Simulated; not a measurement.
# Levels of theory for the phonons of LuPd3 (Pm-3m)

Aim: how much do the phonons of LuPd3 (Pm-3m) hang on the functional and the potentials, and what does each cost?

Method: DFT PBEsol, scalar-relativistic, plane waves, PAW; PAW set soft_1, in the first sound run; inputs show where later runs differ.

## (1) The structure

Symmetry: Pm-3m, No. 221, cubic system. The conventional cell has a = 4.029 Å, b = 4.029 Å, c = 4.029 Å, α = 90.00°, β = 90.00°, γ = 90.00°. Nearest to Lu lie 12 Pd at 2.85 Å. Nearest to Pd lie 4 Lu at 2.85 Å and 8 Pd at 2.85 Å. Farther neighbours are not listed.

## (2) Bringing the structure to rest

The cell and atoms are relaxed, since residual forces and stress would shift the frequencies.

File input.yaml:

```yaml
crystal:
  lattice:
    - [4.029, 0.0, 0.0]
    - [0.0, 4.029, 0.0]
    - [0.0, 0.0, 4.029]
  atoms:
    - { symbol: Lu, position: [0.0, 0.0, 0.0] }
    - { symbol: Pd, position: [0.0, 0.5, 0.5] }
    - { symbol: Pd, position: [0.5, 0.0, 0.5] }
    - { symbol: Pd, position: [0.5, 0.5, 0.0] }
kpoints:
  mp_grid: { grid: [10, 10, 10] }
hamiltonian:
  xc: pbesol
  pseudopotentials: { kind: paw, paw: { folder: soft_1 }, xc_functional: pbe }
scf:
  occupations: { method: gaussian, width: 0.1 }
output:
  forces: true
  stress: true
  eigenvalues: true
  write_density: true
  write_potential: true
  elf: true
  volumetric_format: npy
relax:
  adjacent_minimum: "off"
  f_tol: 0.005
  max_steps: 80
  cell: { stress_tol: 0.05 }
```

The run is started by

```bash
dft run input.yaml --threads 4 --pin off --max-ram 16384MiB --backend cpu --events-out ev --progress --plain --runs-dir out
```

Numbers of over 12 decimals in the logs are rounded to 6 here.

The program printed:

```text
Engine: dft, aarch64-unknown-linux-gnu
Pseudopotentials: kind: paw
Pseudopotential: Lu, paw, valence charge 25, recommended cutoff 420 eV (normal), soft_1/Lu.paw
Pseudopotential: Pd, paw, valence charge 18, recommended cutoff 420 eV (normal), soft_1/Pd.paw
Functional definition: PBEsol
  exchange = pbesol_x
  correlation = pbesol_c
Crystal: 4 atoms, lattice volume = 65.402 Å³
Basis set: ecut = 420 eV, 1309 PW (Γ), exchange–correlation on 54×54×54 points (8 copies of the dense FFT grid, shifted against one another)
Bands: 48, of which v1, the nominal top of the filled ones, is band 40 counted from 1 (39 counted from 0)
Symmetry: 48 space group operations
Space group: Pm-3m (ITA 221), of the structure as read, at distance tolerance 4.0e-5 Å
k-points: 56 of 1000
Non-local potential: Lu, projectors of the file, l = 0: 3, l = 1: 2, l = 2: 2, l = 3: 3
Non-local potential: Pd, projectors of the file, l = 0: 2, l = 1: 2, l = 2: 2, l = 3: 1
PAW form: soft (Blöchl's): semilocal exchange-correlation on the pseudo side does not see the compensation charge
PAW frozen core: Lu, regenerated for the run's functional, and the local potential with it (the file was generated under x = pbe(κ = 0.804, μ = 0.219515), c = pbe(β = 0.066725))
PAW frozen core: Pd, regenerated for the run's functional, and the local potential with it (the file was generated under x = pbe(κ = 0.804, μ = 0.219515), c = pbe(β = 0.066725))
PAW one-centre angular grid: Lu, 590 points (default); XC on 64 Gauss nodes
PAW one-centre angular grid: Pd, 590 points (default); XC on 64 Gauss nodes
Initial density: superposition of atomic densities (chi_scale 0.1, normalization cell, long waves kept (reshape's long-wave potential 0.00 eV rms))
Initial wavefunctions: pseudopotential atomic-orbital guess
Functional: x = pbesol(κ = 0.804, μ = 0.123457), c = pbesol(β = 0.046)
SCF iter   1: F=—  HF=-35363.273020 eV  |F-HF|=—  |Δ(HF+E_count)|=         —  Δρ=4.44e-1  dr2=2.39e2  ethr=3.10e-3  ⟨swp⟩=7.2  Hψ=11144  notcnv=0
preconditioner: auto → Kerker (q_TF=auto, 2.816 Å⁻¹)  [metal: Δε(μ)=0.009 eV  Ē_g=9.115 eV  σ=0.100 eV  W_gap=0.05  n_scr=26 (ndim 8)  ℏωp=31.5 eV  f_vac=0.000  D(μ)=4.50/eV (n_scr^D=56)]
SCF iter   2: F=—  HF=-35342.388125 eV  |F-HF|=—  |Δ(HF+E_count)|=    2.09e1  Δρ=1.80e-1  dr2=4.31e1  ethr=3.10e-3  ⟨swp⟩=4.3  Hψ=7848  notcnv=0  defer=97
SCF iter   3: F=—  HF=-35338.459885 eV  |F-HF|=—  |Δ(HF+E_count)|=    3.93e0  Δρ=6.75e-2  dr2=7.05e0  ethr=3.10e-3  ⟨swp⟩=3.4  Hψ=7141  notcnv=0  defer=93
SCF iter   4: F=—  HF=-35336.479246 eV  |F-HF|=—  |Δ(HF+E_count)|=    1.98e0  Δρ=4.25e-2  dr2=2.63e0  ethr=3.10e-3  ⟨swp⟩=3.6  Hψ=7378  notcnv=0  defer=98
SCF iter   5: F=—  HF=-35335.789625 eV  |F-HF|=—  |Δ(HF+E_count)|=   6.90e-1  Δρ=1.76e-2  dr2=7.96e-2  ethr=3.10e-3  ⟨swp⟩=4.4  Hψ=5941  notcnv=0  defer=98
SCF iter   6: F=—  HF=-35335.802201 eV  |F-HF|=—  |Δ(HF+E_count)|=   1.26e-2  Δρ=5.37e-3  dr2=3.17e-2  ethr=1.01e-4  ⟨swp⟩=3.3  Hψ=7275  notcnv=0  defer=109
SCF iter   7: F=—  HF=-35335.782130 eV  |F-HF|=—  |Δ(HF+E_count)|=   2.01e-2  Δρ=2.18e-3  dr2=5.31e-3  ethr=4.01e-5  ⟨swp⟩=2.4  Hψ=5008  notcnv=0  defer=103
SCF iter   8: F=—  HF=-35335.780787 eV  |F-HF|=—  |Δ(HF+E_count)|=   1.34e-3  Δρ=9.53e-4  dr2=1.25e-3  ethr=6.72e-6  ⟨swp⟩=2.2  Hψ=4475  notcnv=0  defer=103
SCF iter   9: F=—  HF=-35335.780518 eV  |F-HF|=—  |Δ(HF+E_count)|=   2.69e-4  Δρ=4.10e-4  dr2=3.05e-4  ethr=1.59e-6  ⟨swp⟩=2.0  Hψ=3714  notcnv=0  defer=103
SCF iter  10: F=—  HF=-35335.780432 eV  |F-HF|=—  |Δ(HF+E_count)|=   8.67e-5  Δρ=7.62e-5  dr2=1.70e-6  ethr=3.86e-7  ⟨swp⟩=2.1  Hψ=4366  notcnv=0  defer=103
SCF iter  11: F=—  HF=-35335.780415 eV  |F-HF|=—  |Δ(HF+E_count)|=   1.66e-5  Δρ=1.28e-5  dr2=1.17e-7  ethr=2.16e-9  ⟨swp⟩=3.1  Hψ=6207  notcnv=0  defer=103
SCF iter  12: F=-35335.780415 eV  HF=-35335.780415 eV  |F-HF|=3.06e-8  |Δ(HF+E_count)|=   1.30e-7  Δρ=7.67e-6  dr2=4.04e-8  ethr=1.27e-10  ⟨swp⟩=20.4  Hψ=32124  notcnv=0
SCF 1 converged in 12 iterations: F = -35335.780415 eV  dr2 = 4.04e-8
  greatest PAW one-centre occupation: 0.999 electrons in one spin orbital (limit 2), on the Pd atom at site 3 (counted from 0), in its partial waves of l = 0
relax step   1: F+E_penalty+E_count = -35335.78041488 eV  Δ(F+E_penalty+E_count) = +0.000e0 eV  max|allowed force component| = 2.524e-29 eV/Å  Δτ_max = 0.0000 Å  P = -1.293 GPa  Ω = 65.402 Å³  (12 SCF iters, dr2 threshold 1.00e-7 eV, accepted)
Crystal: 4 atoms, lattice volume = 64.092 Å³
Basis set: ecut = 420 eV, 1237 PW (Γ), exchange–correlation on 54×54×54 points (8 copies of the dense FFT grid, shifted against one another)
Initial density: handed on by an earlier stage of this run
Initial wavefunctions: those handed on with the density
iter 1 solved again at ethr=6.53e-5 eV; its pass at ethr=3.10e-3 eV (dr2=5.16e-2 eV) is discarded
SCF iter   1: F=—  HF=-35335.787858 eV  |F-HF|=—  |Δ(HF+E_count)|=         —  Δρ=6.40e-3  dr2=4.82e-2  ethr=6.53e-5  ⟨swp⟩=2.0  Hψ=13734  notcnv=0
preconditioner: auto → Kerker (q_TF=auto, 2.825 Å⁻¹)  [metal: Δε(μ)=0.019 eV  Ē_g=10.736 eV  σ=0.100 eV  W_gap=0.11  n_scr=26 (ndim 8)  ℏωp=33.8 eV  f_vac=0.000  D(μ)=2.28/eV (n_scr^D=18)]
SCF iter   2: F=—  HF=-35335.781869 eV  |F-HF|=—  |Δ(HF+E_count)|=   5.99e-3  Δρ=3.55e-3  dr2=1.78e-2  ethr=6.11e-5  ⟨swp⟩=1.1  Hψ=2772  notcnv=0
SCF iter   3: F=—  HF=-35335.779148 eV  |F-HF|=—  |Δ(HF+E_count)|=   2.72e-3  Δρ=1.32e-3  dr2=1.28e-3  ethr=2.26e-5  ⟨swp⟩=2.0  Hψ=3900  notcnv=0
SCF iter   4: F=—  HF=-35335.779018 eV  |F-HF|=—  |Δ(HF+E_count)|=   1.30e-4  Δρ=8.79e-4  dr2=4.23e-4  ethr=1.62e-6  ⟨swp⟩=3.0  Hψ=5224  notcnv=0
SCF iter   5: F=—  HF=-35335.778750 eV  |F-HF|=—  |Δ(HF+E_count)|=   2.69e-4  Δρ=7.19e-4  dr2=3.29e-4  ethr=5.36e-7  ⟨swp⟩=3.3  Hψ=5859  notcnv=0
SCF iter   6: F=—  HF=-35335.778655 eV  |F-HF|=—  |Δ(HF+E_count)|=   9.43e-5  Δρ=5.09e-4  dr2=1.49e-4  ethr=4.17e-7  ⟨swp⟩=2.7  Hψ=5161  notcnv=0
SCF iter   7: F=—  HF=-35335.778628 eV  |F-HF|=—  |Δ(HF+E_count)|=   2.77e-5  Δρ=2.37e-4  dr2=3.29e-5  ethr=1.88e-7  ⟨swp⟩=2.0  Hψ=4047  notcnv=0
SCF iter   8: F=—  HF=-35335.778621 eV  |F-HF|=—  |Δ(HF+E_count)|=   6.74e-6  Δρ=4.61e-5  dr2=1.32e-6  ethr=4.17e-8  ⟨swp⟩=2.2  Hψ=4568  notcnv=0
SCF iter   9: F=-35335.778620 eV  HF=-35335.778620 eV  |F-HF|=6.64e-8  |Δ(HF+E_count)|=   5.26e-7  Δρ=1.13e-5  dr2=7.42e-8  ethr=5.06e-10  ⟨swp⟩=16.4  Hψ=31135  notcnv=0
SCF 2 converged in 9 iterations: F = -35335.778620 eV  dr2 = 7.42e-8
  greatest PAW one-centre occupation: 0.999 electrons in one spin orbital (limit 2), on the Pd atom at site 1 (counted from 0), in its partial waves of l = 0
relax step   2: F+E_penalty+E_count = -35335.77862028 eV  Δ(F+E_penalty+E_count) = +1.795e-3 eV  max|allowed force component| = 2.524e-29 eV/Å  Δτ_max = 0.0000 Å  P = +1.909 GPa  Ω = 64.092 Å³  energy of the carried Pulay correction = +4.614e-4 eV  (9 SCF iters, dr2 threshold 4.00e-7 eV, rejected (line search))
Crystal: 4 atoms, lattice volume = 64.867 Å³
iter 1 solved again at ethr=1.96e-5 eV; its pass at ethr=3.10e-3 eV (dr2=1.55e-2 eV) is discarded
SCF iter   1: F=—  HF=-35335.786109 eV  |F-HF|=—  |Δ(HF+E_count)|=         —  Δρ=3.66e-3  dr2=1.62e-2  ethr=1.96e-5  ⟨swp⟩=2.0  Hψ=12846  notcnv=0
preconditioner: auto → Kerker (q_TF=auto, 2.819 Å⁻¹)  [metal: Δε(μ)=0.028 eV  Ē_g=10.666 eV  σ=0.100 eV  W_gap=0.15  n_scr=26 (ndim 8)  ℏωp=33.6 eV  f_vac=0.000  D(μ)=1.70/eV (n_scr^D=6)]
SCF iter   2: F=—  HF=-35335.784011 eV  |F-HF|=—  |Δ(HF+E_count)|=   2.10e-3  Δρ=2.05e-3  dr2=6.09e-3  ethr=1.96e-5  ⟨swp⟩=1.0  Hψ=2716  notcnv=0
SCF iter   3: F=—  HF=-35335.783060 eV  |F-HF|=—  |Δ(HF+E_count)|=   9.50e-4  Δρ=7.95e-4  dr2=4.62e-4  ethr=7.71e-6  ⟨swp⟩=2.0  Hψ=3852  notcnv=0
SCF iter   4: F=—  HF=-35335.782981 eV  |F-HF|=—  |Δ(HF+E_count)|=   7.95e-5  Δρ=5.06e-4  dr2=1.41e-4  ethr=5.85e-7  ⟨swp⟩=3.0  Hψ=5228  notcnv=0
SCF iter   5: F=—  HF=-35335.782888 eV  |F-HF|=—  |Δ(HF+E_count)|=   9.22e-5  Δρ=4.64e-4  dr2=1.44e-4  ethr=1.79e-7  ⟨swp⟩=3.3  Hψ=5976  notcnv=0
SCF iter   6: F=—  HF=-35335.782871 eV  |F-HF|=—  |Δ(HF+E_count)|=   1.73e-5  Δρ=3.62e-4  dr2=7.99e-5  ethr=1.79e-7  ⟨swp⟩=2.4  Hψ=5226  notcnv=0
SCF iter   7: F=—  HF=-35335.782840 eV  |F-HF|=—  |Δ(HF+E_count)|=   3.07e-5  Δρ=1.93e-4  dr2=2.30e-5  ethr=1.01e-7  ⟨swp⟩=1.9  Hψ=3778  notcnv=0
SCF iter   8: F=—  HF=-35335.782833 eV  |F-HF|=—  |Δ(HF+E_count)|=   7.34e-6  Δρ=3.94e-5  dr2=9.63e-7  ethr=2.91e-8  ⟨swp⟩=2.1  Hψ=4125  notcnv=0
SCF iter   9: F=—  HF=-35335.782831 eV  |F-HF|=—  |Δ(HF+E_count)|=   1.79e-6  Δρ=6.15e-6  dr2=2.64e-8  ethr=1.22e-9  ⟨swp⟩=2.3  Hψ=5083  notcnv=0
SCF iter  10: F=—  HF=-35335.782831 eV  |F-HF|=—  |Δ(HF+E_count)|=   5.66e-9  Δρ=5.88e-7  dr2=2.58e-10  ethr=3.34e-11  ⟨swp⟩=2.5  Hψ=5096  notcnv=0
SCF iter  11: F=-35335.782831 eV  HF=-35335.782831 eV  |F-HF|=7.28e-12  |Δ(HF+E_count)|=  1.09e-10  Δρ=1.81e-7  dr2=2.06e-11  ethr=1.00e-12  ⟨swp⟩=9.6  Hψ=19682  notcnv=0
SCF 3 converged in 11 iterations: F = -35335.782831 eV  dr2 = 2.06e-11
relax step   3: F+E_penalty+E_count = -35335.78283127 eV  Δ(F+E_penalty+E_count) = -2.416e-3 eV  max|allowed force component| = 4.404e-30 eV/Å  Δτ_max = 0.0000 Å  P = -0.031 GPa  Ω = 64.867 Å³  energy of the carried Pulay correction = +1.875e-4 eV  (11 SCF iters, accepted)
Initial wavefunctions: pseudopotential atomic-orbital guess (no wavefunctions were taken with the density)
iter 1 solved again at ethr=9.17e-9 eV; its pass at ethr=3.10e-3 eV (dr2=7.25e-6 eV) is discarded
SCF iter   1: F=—  HF=-35335.782665 eV  |F-HF|=—  |Δ(HF+E_count)|=         —  Δρ=1.16e-5  dr2=1.74e-8  ethr=9.17e-9  ⟨swp⟩=5.7  Hψ=24066  notcnv=0
preconditioner: auto → Kerker (q_TF=auto, 2.819 Å⁻¹)  [metal: Δε(μ)=0.035 eV  Ē_g=10.672 eV  σ=0.100 eV  W_gap=0.19  n_scr=26 (ndim 8)  ℏωp=33.6 eV  f_vac=0.000  D(μ)=1.87/eV (n_scr^D=18)]
SCF iter   2: F=—  HF=-35335.782645 eV  |F-HF|=—  |Δ(HF+E_count)|=   2.05e-5  Δρ=7.60e-6  dr2=1.49e-8  ethr=2.21e-11  ⟨swp⟩=3.5  Hψ=7158  notcnv=0
SCF iter   3: F=—  HF=-35335.782645 eV  |F-HF|=—  |Δ(HF+E_count)|=   1.66e-9  Δρ=4.23e-6  dr2=2.89e-9  ethr=1.88e-11  ⟨swp⟩=3.0  Hψ=4714  notcnv=0
SCF iter   4: F=—  HF=-35335.782645 eV  |F-HF|=—  |Δ(HF+E_count)|=   1.09e-9  Δρ=1.42e-6  dr2=3.88e-10  ethr=3.66e-12  ⟨swp⟩=2.1  Hψ=4487  notcnv=0
SCF iter   5: F=—  HF=-35335.782645 eV  |F-HF|=—  |Δ(HF+E_count)|=  1.60e-10  Δρ=3.78e-7  dr2=2.77e-11  ethr=1.00e-12  ⟨swp⟩=2.1  Hψ=4267  notcnv=0
SCF iter   6: F=-35335.782645 eV  HF=-35335.782645 eV  |F-HF|=7.28e-12  |Δ(HF+E_count)|=  4.37e-11  Δρ=1.04e-7  dr2=1.89e-12  ethr=1.00e-12  ⟨swp⟩=9.1  Hψ=17942  notcnv=0
SCF 4 converged in 6 iterations: F = -35335.782645 eV  dr2 = 1.89e-12
  greatest PAW one-centre occupation: 0.999 electrons in one spin orbital (limit 2), on the Pd atom at site 2 (counted from 0), in its partial waves of l = 0
relax step   4: F+E_penalty+E_count = -35335.78264483 eV  Δ(F+E_penalty+E_count) = +1.864e-4 eV  max|allowed force component| = 1.446e-29 eV/Å  Δτ_max = 0.0000 Å  P = -0.029 GPa  Ω = 64.867 Å³  stress off target by 2.89e-2 GPa  SCF on the basis re-selected at this cell (its energy is not comparable with the rows above)  (6 SCF iters)
basis re-selected at this cell: Δ(F+E_penalty+E_count) = +1.864e-4 eV, ΔP = +0.002 GPa vs the last step (what re-selecting the basis moved, of the pressure what is left beyond the Pulay correction that the steps carried, after the strain that the cell walked since its last selection, with what the two solves' SCF thresholds leave and, on support functions, any second-order correction that the steps lacked; it is no m [...]
SCF converged after 6 iterations
Free energy (F): -35335.782645 eV
Harris-Foulkes:  -35335.782645 eV  (|F-HF|=7.28e-12)
Internal energy: -35335.773272 eV  (E = F + TS)
E sigma→0 (E₀):  -35335.777958 eV
Entropy (-TS):   -0.009373 eV (-2.343 meV/atom)
Fermi energy:    19.405448 eV
--- Per-component energies (eV) ---
  E_band       = -269.296337
  E_kinetic    = 1773.136203
  E_local      = -11515.276042  (includes V_loc(G=0)·N_el)
  E_nonlocal   = 1801.947412
  E_hartree    = 4729.887945
  E_xc         = -623.370987
  E_vxc        = -781.658650  (∫ρ·V_xc dr)
  E_paw        = -18537.285286  (= ΣΔE_a)
  E_vpaw       = -1007.221845  (= ΣTr[D̂ρ^β])
  E_aug_tail   = 0.000635  (compensation charges beyond the density's cutoff)
  E_ewald      = -12966.912611
  E_core_change = 2.099460  (= ΣΔE_core)
  E_smearing   = -0.009373  (= −TS)
  E_closure    = -0.000000  (closes the sum)
  Σ components = -35335.782645   (vs F -35335.782645, Δ=0.00e0)
--- Forces (eV/Å), atoms counted from 1 ---
  atom   1  Lu    -0.00000000     0.00000000    -0.00000000
  atom   2  Pd    -0.00000000     0.00000000     0.00000000
  atom   3  Pd     0.00000000     0.00000000    -0.00000000
  atom   4  Pd    -0.00000000     0.00000000     0.00000000
  max |Σ_I F_I| component: 2.63e-29 eV/Å
--- Stress (GPa, compression-positive) ---
       -0.028917      -0.000000      -0.000000
       -0.000000      -0.028917       0.000000
       -0.000000       0.000000      -0.028917
  P = ⅓ Tr σ = -0.0289 GPa (-0.289 kbar)
--- Band table (eV; the first three rows and the last of 56) ---
  k-point 0: bands = [... 36 lower, 19.4817, 19.4817, 19.4817, 22.9698, 22.9698, 22.9698, 23.5471, 23.5471, ... 4 higher]
  k-point 1: bands = [... 36 lower, 19.2570, 19.2570, 19.4819, 22.0805, 22.9799, 22.9799, 23.4730, 24.0278, ... 4 higher]
  k-point 2: bands = [... 36 lower, 18.7208, 18.7698, 19.4824, 20.7584, 22.8414, 22.8414, 23.2722, 24.2920, ... 4 higher]
  k-point 55: bands = [... 36 lower, 19.1457, 19.1457, 20.2198, 20.9804, 20.9804, 20.9804, 22.4770, 22.4770, ... 4 higher]
--- Relaxed structure (3 steps of the walk, 2 accepted, 1 SCFs on fresh bases) ---
  F+E_penalty+E_count = -35335.78264483 eV   max|allowed force component| = 1.446e-29 eV/Å   (the final SCF, on the basis selected at the relaxed cell)
  cell:  # Å, volume = 64.8668 Å³
    - [4.017977, 0, 0.0]
    - [0.0, 4.017977, 0]
    - [0.0, 0, 4.017977]
  atoms:
    - { symbol: Lu, position: [0, 0, 0] }
    - { symbol: Pd, position: [0, 0.5, 0.5] }
    - { symbol: Pd, position: [0.5, 0, 0.5] }
    - { symbol: Pd, position: [0.5, 0.5, 0] }
```

Elapsed: 14 s, on 4 threads of Arm Neoverse V2, shared host; peak memory 0.48 GiB.

The steps of the relaxation:

```csv
step,energy less that of the first step (eV),largest force component (eV/Å),pressure (GPa),volume (Å³)
1,0.0000,0.0000,-1.29,65.40
2,0.0018,0.0000,1.91,64.09
3,-0.0024,0.0000,-0.03,64.87
4*,-0.0022,0.0000,-0.03,64.87
```

Relaxation steps marked * repeat the geometry before them on a plane-wave basis chosen anew for their cell, so energy and pressure can jump there. Relaxation step 2 was tried and not accepted.

The run keeps the 48 symmetry operations that it works with, so distortions that break them were not tested.

```csv
"conventional cell, symmetrised",before,after,change
a (Å),4.029,4.018,-0.3 %
b (Å),4.029,4.018,-0.3 %
c (Å),4.029,4.018,-0.3 %
volume (Å³/atom),16.35,16.22,-0.8 %
```

This step gave:

```yaml
pressure: -0.02892 GPa
volume_per_atom: 16.22 Å³
gap_on_the_k_mesh: 0 eV
```

ELF in the ac plane at fractional y = 0.000, with atoms of Lu and Pd within 0.2 Å of it. It is the smooth field of the valence electrons, not physical close to the nuclei.

Ten even steps from '_' (0.10) to '@' (0.85), each cell a mean:
```
@@@@%%==____......____++@@@@
@@@@**::__........____--%%@@
**++..__....::::::..____--++
..______::::------::..______
____....--==========::..____
......::====--::--==--::....
......::==--....::==--::....
......::====::..--==--::....
____....--====--====::....__
______..::--======--::..____
++--..__....::::::..____::==
@@%%++..__..........__..**%%
@@@@%%--____......____++@@@@
%%@@@@++____......__..**@@@@
```
Columns run along a (4.0 Å), rows up along c (4.0 Å). Atoms in or near the plane, at fractional coordinates: Lu at (0.00, 0.00), Pd at (0.50, 0.50).

Valence density in the ac plane at fractional y = 0.000, with atoms of Lu and Pd within 0.2 Å of it. It is the smooth field of the valence electrons, not physical close to the nuclei.

Ten steps, logarithmic in the rise over the least value, from '0' (0 e/Å³) to '9' (44 e/Å³), each cell a mean:
```
98520000000268
76310000000146
32100000000012
10000122210000
00001355431000
00013567642000
00013677752000
00013577652000
00002456531000
00001233310000
22100011100012
54210000000135
87420000000268
98520000001379
```
Columns run along a (4.0 Å), rows up along c (4.0 Å). Atoms in or near the plane, at fractional coordinates: Lu at (0.00, 0.00), Pd at (0.50, 0.50).

Electrostatic potential energy in the ac plane at fractional y = 0.000, with atoms of Lu and Pd within 0.2 Å of it. With pseudopotentials it is smooth inside the atoms' cores, unlike the true potential.

Ten even steps from '0' (-64 eV) to '9' (22 eV), each cell a mean:
```
00479999998620
13689999999742
67899999999876
88999887899998
99998644579999
99997422358999
99996300247999
99996410248999
99998643468999
99999866789999
77899999999987
34789999999864
01479999998730
00379999998610
```
Columns run along a (4.0 Å; values clipped at the 3rd and 97th percentile), rows up along c (4.0 Å). Atoms in or near the plane, at fractional coordinates: Lu at (0.00, 0.00), Pd at (0.50, 0.50).

In this step the volume went from 16.35 to 16.22 Å³/atom.

## (3) Relaxing to small forces for the phonons

Phonons need a cell at rest on their own settings, so the relaxation is repeated with tight tolerances on forces and stress, using the mesh and the filling of the phonon run that follows.

File input.yaml:

```yaml
crystal:
  lattice:
    - [4.0179768399, 0.0, 0.0]
    - [0.0, 4.0179768399, 0.0]
    - [0.0, 0.0, 4.0179768399]
  atoms:
    - { symbol: Lu, position: [0.0, 0.0, 0.0] }
    - { symbol: Pd, position: [0.0, 0.5, 0.5] }
    - { symbol: Pd, position: [0.5, 0.0, 0.5] }
    - { symbol: Pd, position: [0.5, 0.5, 0.0] }
kpoints:
  mp_grid: { grid: [12, 12, 12] }
hamiltonian:
  xc: pbesol
  pseudopotentials: { kind: paw, paw: { folder: soft_1 }, xc_functional: pbe }
scf:
  occupations: { method: methfessel_paxton, width: 0.2 }
output:
  forces: true
  stress: true
  eigenvalues: true
relax:
  adjacent_minimum: "off"
  f_tol: 0.001
  max_steps: 60
  cell: { stress_tol: 0.01 }
```

The program printed:

```text
[...]
Crystal: 4 atoms, lattice volume = 64.867 Å³
Basis set: ecut = 420 eV, 1309 PW (Γ), exchange–correlation on 54×54×54 points (8 copies of the dense FFT grid, shifted against one another)
Bands: 48, of which v1, the nominal top of the filled ones, is band 40 counted from 1 (39 counted from 0)
Symmetry: 48 space group operations
[...]
k-points: 84 of 1728
[...]
--- Relaxed structure (3 steps of the walk, 2 accepted, 1 SCFs on fresh bases) ---
[...]
cell:  # Å, volume = 64.8547 Å³
    - [4.017727, 0, 0.0]
    - [0, 4.017727, 0]
    - [0.0, 0, 4.017727]
  atoms:
    - { symbol: Lu, position: [0, 0, 0] }
    - { symbol: Pd, position: [0, 0.5, 0.5] }
    - { symbol: Pd, position: [0.5, 0, 0.5] }
    - { symbol: Pd, position: [0.5, 0.5, 0] }
[key lines of the parts left out:]
SCF converged after 7 iterations
Free energy (F): -35335.767461 eV
Fermi energy:    19.363732 eV
P = ⅓ Tr σ = -0.0000 GPa (-0.000 kbar)
```

It took 17 s on 4 threads; peak memory 0.52 GiB.

Little changed from the start: no atom moved by 0.005 Å and no cell edge by 0.1 %.

Numbers from this step:

| Item | Value |
| --- | --- |
| pressure | -3.85e-5 GPa |
| volume per atom | 16.21 Å³ |

The forces vanish by symmetry and the pressure is 0.000 GPa, within the tolerances set. The cell now holds 16.21 Å³/atom.

(Part 1 of 2 ends here.)

[Logs are printed without paths, hosts, clocks, repeated set-up lines and the standing remarks that a program may print on its own settings, such as how far it seeks lower states.]

[Hosts, paths, dates, database ids (printed as entryN), source tags and the programs' standing remarks are cut or masked in the printed files.]
